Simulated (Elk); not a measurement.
# VS2: forms of DFT+U

Wanted: spin and orbital moments of VS2 under several sizes and forms of the Hubbard term.

Main program and level: Elk 11.2.3 (patched build); LDA (Perdew-Wang); all-electron APW+lo, Dirac cores, scalar-relativistic bands with second-variational spin-orbit coupling.

This is a report of a sequence of runs, with most program output left out.

**1. Set-up**

It takes space group P-3m1 (No. 164, trigonal). Conventional cell: a = 3.270 Å, b = 3.270 Å, c = 5.933 Å, α = 90.00°, β = 90.00°, γ = 120.00°. Nearest to V lie 6 S at 2.36 Å. Nearest to S lie 3 V at 2.36 Å. Farther neighbours and most contacts between anions are not listed.

Coordinates:

```cif
data_structure
_symmetry_space_group_name_H-M 'P-3m1'
_symmetry_Int_Tables_number 164
_cell_length_a 3.2697
_cell_length_b 3.2697
_cell_length_c 5.9331
_cell_angle_alpha 90.000
_cell_angle_beta 90.000
_cell_angle_gamma 120.000
_cell_volume 54.93
loop_
_atom_site_label
_atom_site_type_symbol
_atom_site_symmetry_multiplicity
_atom_site_Wyckoff_symbol
_atom_site_fract_x
_atom_site_fract_y
_atom_site_fract_z
_atom_site_occupancy
V1 V 1 a 0.00000 0.00000 0.00000 1
S1 S 2 d 0.66667 0.33333 0.76062 1
```

The cell comes from a database of computed structures and need not be the stable phase.

**2. No U**

The run without a Hubbard term is the reference.

Moments are seeded by fields in the spheres (the last three columns under atoms), set against the wanted direction and reduced each loop.

elk.in reads:

```
tasks
  0
  15

xctype
  3

rgkmax
  7.0

nempty
  12

swidth
  0.002

reducebf
  0.6

epsengy
  1e-05

maxscl
  100

lmaxi
  3

spinorb
  .true.

cmagz
  .true.

spinpol
  .true.

sppath
  './'

avec
  6.17877179919 0.00000000000 0.00000000000
  -3.08938589969 5.35097334231 0.00000000000
  0.00000000000 0.00000000000 11.21188072305

atoms
  2
  'V.in'
  1
  0.0000000000 0.0000000000 0.0000000000   0.000000 0.000000 -0.150000
  'S.in'
  2
  0.6666666700 0.3333333300 0.7606233300   0.000000 0.000000 0.000000
  0.3333333300 0.6666666700 0.2393766700   0.000000 0.000000 0.000000

ngridk
  8 8 4
```

Command:

```sh
OMP_NUM_THREADS=4 elk
```

Elapsed: 57 s, on 4 threads of Arm Neoverse V1, shared host; peak memory 0.17 GiB.

Spin moment in the muffin-tin sphere by atom:

| atom | spin moment in the muffin-tin sphere (μB) |
| --- | --- |
| V1 | 0.357 |
| S2 | -0.006 |
| S3 | -0.006 |

Numbers from this step:

```
density of states at the Fermi level : 2.646 states/eV/cell
moment between the spheres           : 0.04580 μB
magnetization                        : 0.3912 μB
final state                          : ferromagnetic
```

After 21 cycles the largest moment stands at 0.357 μB.

Orbital moment <L> in the sphere by atom:

| atom | x (μB) | y (μB) | z (μB) | size |
| --- | --- | --- | --- | --- |
| V1 | 0.0000 | 0.0000 | -0.0048 | 0.0048 |
| S2 | 0.0000 | 0.0000 | -0.0002 | 0.0002 |
| S3 | 0.0000 | 0.0000 | -0.0002 | 0.0002 |

**3. U = 3.20 eV, J = 0.90 eV on V d (fully localised)**

Fully localised double counting pushes orbitals towards full or empty, which suits localised shells.

Changes to elk.in since step 2:

```diff
@@ -37,2 +37,5 @@
 
+tmwrite
+  .true.
+
 sppath
@@ -57 +60,5 @@
   8 8 4
+
+dft+u
+  1 1
+  1 2 0.117598 0.033074
```

Command:

```sh
OMP_NUM_THREADS=4 elk
```

Run time: 3.8 min. Hardware: 4 threads; peak memory 0.17 GiB.

Spin moment in the muffin-tin sphere by atom:

| atom | spin moment in the muffin-tin sphere (μB) |
| --- | --- |
| V1 | 1.10 |
| S2 | -0.08 |
| S3 | -0.08 |

Read from the output:

```
density of states at the Fermi level : 1.239 states/eV/cell
moment between the spheres           : 0.09369 μB
magnetization                        : 1.022 μB
final state                          : ferromagnetic
```

The largest spin moment is +0.74 μB from that of the first run.

Orbital moment <L> in the sphere by atom:

| atom | x (μB) | y (μB) | z (μB) | size |
| --- | --- | --- | --- | --- |
| V1 | 0.000 | 0.000 | -0.229 | 0.229 |
| S2 | 0.000 | 0.000 | -0.006 | 0.006 |
| S3 | 0.000 | 0.000 | -0.006 | 0.006 |

FDU.OUT:

```text

   1   2 : species, l
  0.1175980000     : F^(0)
  0.2849452308     : F^(2)
  0.1780907692     : F^(4)
  0.1175980000     : U
  0.3307400000E-01 : J
```

In eV, for the first corrected species: U = 3.20, J = 0.90.

Tensor moments of the density matrix of the first corrected atom (TENSMOM.OUT, the program's normalisation), largest first:

| k | p | r | magnitude | energy (Ha) |
| --- | --- | --- | --- | --- |
| 0 | 0 | 0 | 2.849 | 0.0259 |
| 0 | 1 | 1 | 1.088 | -0.00501 |
| 4 | 0 | 4 | 0.6018 | -0.00153 |
| 4 | 1 | 4 | 0.5504 | -0.00214 |
| 4 | 1 | 5 | 0.4831 | -0.00165 |
| 4 | 1 | 3 | 0.3749 | -9.9e-4 |
| 3 | 0 | 3 | 0.2136 | -1.5e-4 |
| 1 | 0 | 1 | 0.1626 | -1.6e-4 |
| 1 | 1 | 0 | 0.1450 | -1.3e-4 |
| 3 | 1 | 3 | 0.1369 | -6.3e-5 |

Here k is the rank of the orbital part, p = 1 marks spin, 000 is the shell's charge, 011 its spin, 101 its orbital moment and 110 the spin–orbit term.

**4. U = 3.20 eV on V d (fully localised)**

The same form with other values shows how far the result hangs on them.

Changes to elk.in since step 3:

```diff
@@ -63,2 +63,2 @@
   1 1
-  1 2 0.117598 0.033074
+  1 2 0.117598 0.000000
```

Command:

```sh
OMP_NUM_THREADS=4 elk
```

Run time: 1.8 min. Hardware: 4 threads; peak memory 0.17 GiB.

This step gave:

| Quantity | Value |
| --- | --- |
| density of states at the Fermi level | 0.5097 states/eV/cell |
| moment between the spheres | 0.07218 μB |
| magnetization | 1.052 μB |
| final state | ferromagnetic |
| largest moment | 1.179 μB |

The largest spin moment is +0.82 μB from that of the first run.

**5. U = 1.60 eV, J = 0.90 eV on V d (fully localised)**

Changes to elk.in since step 4:

```diff
@@ -63,2 +63,2 @@
   1 1
-  1 2 0.117598 0.000000
+  1 2 0.058799 0.033074
```

Command:

```sh
OMP_NUM_THREADS=4 elk
```

Run time: 86 s. Hardware: 4 threads; peak memory 0.18 GiB.

Numbers from this step:

| Quantity | Value |
| --- | --- |
| density of states at the Fermi level | 1.322 states/eV/cell |
| moment between the spheres | 0.07896 μB |
| magnetization | 0.7120 μB |
| final state | ferromagnetic |
| largest moment | 0.6850 μB |

The largest spin moment is +0.33 μB from that of the first run.

**6. U = 3.20 eV on V d, Slater integrals from a Yukawa potential (fully localised)**

Here the screening length of a Yukawa potential is fitted to the U, and J and the other Slater integrals follow from it.

Changes to elk.in since step 5:

```diff
@@ -62,3 +62,3 @@
 dft+u
-  1 1
-  1 2 0.058799 0.033074
+  1 5
+  1 2 0.117598
```

Command:

```sh
OMP_NUM_THREADS=4 elk
```

It took 4.3 min on 4 threads; peak memory 0.17 GiB; 16 min of CPU time.

This step gave:

```
density of states at the Fermi level : 0.6750 states/eV/cell
moment between the spheres           : 0.1004 μB
magnetization                        : 1.026 μB
final state                          : ferromagnetic
largest moment                       : 1.088 μB
```

The largest spin moment is +0.73 μB from that of the first run.

FDU.OUT:

```text

   1   2 : species, l
  0.1175979952     : F^(0)
  0.2383274932     : F^(2)
  0.1980274742     : F^(4)
  0.1175979952     : U
  0.3116821196E-01 : J
   2.135383023     : screening length λ
```

In eV, for the first corrected species: U = 3.20, J = 0.85.

**7. U = 4.80 eV, J = 0.90 eV on V d (fully localised)**

Changes to elk.in since step 6:

```diff
@@ -62,3 +62,3 @@
 dft+u
-  1 5
-  1 2 0.117598
+  1 1
+  1 2 0.176397 0.033074
```

Command:

```sh
OMP_NUM_THREADS=4 elk
```

Wall time 2.3 min (4 threads); peak memory 0.16 GiB; 8.4 min of CPU time.

Numbers from this step:

| Quantity | Value |
| --- | --- |
| density of states at the Fermi level | 0.4058 states/eV/cell |
| moment between the spheres | 0.06470 μB |
| magnetization | 1.060 μB |
| final state | ferromagnetic |
| largest moment | 1.209 μB |

The largest spin moment is +0.85 μB from that of the first run.

**8. Side by side**

| Hubbard term | state | largest spin moment (μB) | its orbital moment (μB) | CPU time |
| --- | --- | --- | --- | --- |
| none | ferromagnetic | 0.357 | -0.005 | 3.5 min |
| U = 3.20 eV, J = 0.90 eV on V d (fully localised) | ferromagnetic | 1.097 | -0.229 | 14 min |
| U = 3.20 eV on V d (fully localised) | ferromagnetic | 1.179 | -0.527 | 6.9 min |
| U = 1.60 eV, J = 0.90 eV on V d (fully localised) | ferromagnetic | 0.685 | -0.016 | 5.4 min |
| U = 3.20 eV on V d, Slater integrals from a Yukawa potential (fully localised) | ferromagnetic | 1.088 | -0.036 | 16 min |
| U = 4.80 eV, J = 0.90 eV on V d (fully localised) | ferromagnetic | 1.209 | -0.672 | 8.4 min |

**9. Outcome**

| Item | Value |
| --- | --- |
| range of the spin moment | 0.357 to 1.21 μB |
| range of the orbital moment | -0.67 to -0.0048 μB |

In words: Over the forms that converged the largest spin moment runs from 0.357 to 1.21 μB. Against no U, U = 3.20 eV, J = 0.90 eV on V d in the fully localised form raises the moment by 0.74 μB. Total energies under different Hubbard terms can't be compared. Under a U a part-filled d shell can order its orbitals; no such lower state was searched for, and the cell's symmetry can forbid it.

[Logs and program files are shortened in this print: banners, set-up blocks, solver, clock and traceback lines can be left out without a mark of their own.]

[Logs are printed without paths, hosts, clocks, repeated set-up lines and the standing remarks that a program may print on its own settings, such as how far it seeks lower states.]

[Hosts, paths, dates, database ids (printed as entryN), source tags and the programs' standing remarks are cut or masked in the printed files.]

[Where a cell is said to come from a database of computed structures, the database is the Materials Project.]
